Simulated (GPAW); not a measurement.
The Na K edge of atom 1 in NaH (Fm-3m), with 12 Na at 3.45 Å (cuboctahedral, site symmetry m-3m), was computed in 2 ways: full core hole (charged cell) and no core hole. Program and functional: GPAW, LDA, Gaussian full width 0.9 eV up to 4 eV, rising linearly to 3.5 eV at 25 eV; cells of 2 and 16 atoms (the run without a hole in the smaller).

Each run is counted from its own lowest empty level or Fermi level and scaled to a mean of 1 over its first 20 eV.

| E (eV) | run 1 | run 2 |
| --- | --- | --- |
| -2.0 | 0.00 | 0.00 |
| -1.5 | 0.00 | 0.00 |
| -1.0 | 0.00 | 0.00 |
| -0.5 | 0.00 | 0.00 |
| 0.0 | 0.03 | 0.01 |
| 0.5 | 0.20 | 0.06 |
| 1.0 | 0.74 | 0.14 |
| 1.5 | 1.18 | 0.44 |
| 2.0 | 0.83 | 1.49 |
| 2.5 | 0.71 | 2.12 |
| 3.0 | 0.74 | 1.69 |
| 3.5 | 0.62 | 1.32 |
| 4.0 | 0.91 | 1.07 |
| 4.5 | 0.79 | 0.96 |
| 5.0 | 0.55 | 1.01 |
| 5.5 | 0.83 | 0.98 |
| 6.0 | 0.82 | 0.93 |
| 6.5 | 0.77 | 1.10 |
| 7.0 | 1.05 | 1.12 |
| 7.5 | 1.24 | 1.24 |
| 8.0 | 1.13 | 1.54 |
| 8.5 | 1.02 | 1.47 |
| 9.0 | 1.03 | 1.17 |
| 9.5 | 1.17 | 1.12 |
| 10.0 | 1.40 | 1.27 |
| 10.5 | 1.49 | 1.38 |
| 11.0 | 1.34 | 1.35 |
| 11.5 | 1.10 | 1.18 |
| 12.0 | 0.99 | 0.95 |
| 12.5 | 1.04 | 0.81 |
| 13.0 | 1.13 | 0.81 |
| 13.5 | 1.17 | 0.90 |
| 14.0 | 1.16 | 0.97 |
| 14.5 | 1.18 | 0.98 |
| 15.0 | 1.22 | 0.95 |
| 15.5 | 1.28 | 0.93 |
| 16.0 | 1.30 | 0.92 |
| 16.5 | 1.27 | 0.91 |
| 17.0 | 1.18 | 0.88 |
| 17.5 | 1.08 | 0.81 |
| 18.0 | 0.99 | 0.72 |
| 18.5 | 0.94 | 0.65 |
| 19.0 | 0.92 | 0.61 |
| 19.5 | 0.91 | 0.59 |
| 20.0 | 0.89 | 0.59 |
| 20.5 | 0.85 | 0.60 |
| 21.0 | 0.80 | 0.60 |
| 21.5 | 0.74 | 0.58 |
| 22.0 | 0.68 | 0.56 |
| 22.5 | 0.61 | 0.52 |
| 23.0 | 0.56 | 0.47 |
| 23.5 | 0.51 | 0.42 |
| 24.0 | 0.49 | 0.39 |
| 24.5 | 0.49 | 0.38 |
| 25.0 | 0.50 | 0.39 |
| 25.5 | 0.53 | 0.42 |
| 26.0 | 0.57 | 0.45 |
| 26.5 | 0.61 | 0.50 |
| 27.0 | 0.65 | 0.55 |
| 27.5 | 0.69 | 0.59 |
| 28.0 | 0.70 | 0.62 |
| 28.5 | 0.70 | 0.63 |
| 29.0 | 0.68 | 0.61 |
| 29.5 | 0.65 | 0.59 |
| 30.0 | 0.63 | 0.56 |
| 30.5 | 0.62 | 0.53 |
| 31.0 | 0.63 | 0.53 |
| 31.5 | 0.65 | 0.53 |
| 32.0 | 0.67 | 0.55 |

**Question.** Which run is which?

Run 1: no core hole (area from −2 to 6 eV 4.3, main maxima 1.5 eV (1.18), 7.5 eV (1.24), 10.4 eV (1.49) and 16.0 eV (1.30)). Run 2: full core hole (charged cell) (area from −2 to 6 eV 5.9, main maxima 2.5 eV (2.12), 5.2 eV (1.02), 8.2 eV (1.58) and 10.7 eV (1.39)). With each curve scaled to its own mean, the area from −2 to 6 eV with the hole is 5.9 against 4.3, and the centre of weight from −1 to 20 eV moves by -1.3 eV: the hole pulls the absorber's empty states down.

Run times and hardware (GPAW, LDA, NaH, cutoff 500 eV), all on 4 MPI ranks of Arm Neoverse V1, shared host:

| run | atoms | k-mesh | spectrum's k-mesh | empty bands | core hole | wall time |
| --- | --- | --- | --- | --- | --- | --- |
| SCF | 2 | 9×9×9 | – | – | – | 3.6 s |
| core-level spectrum | 2 | 9×9×9 | 8×8×8 | 21 | – | 13 s |
| core-level spectrum | 16 | 3×3×3 | 4×4×4 | 141 | FCH | 72 s |

[Hosts, paths, dates, database ids (printed as entryN), source tags and the programs' standing remarks are cut or masked in the printed files.]

[Lists of maxima count a maximum above −3 eV only where it reaches 4 % of the highest in the window and stands out from its surroundings by 2 % of it (1.5 % where it reaches 55 %); shoulders and weaker maxima are passed over, and of the rest the first, up to two pre-edge ones and the few strongest are named.]
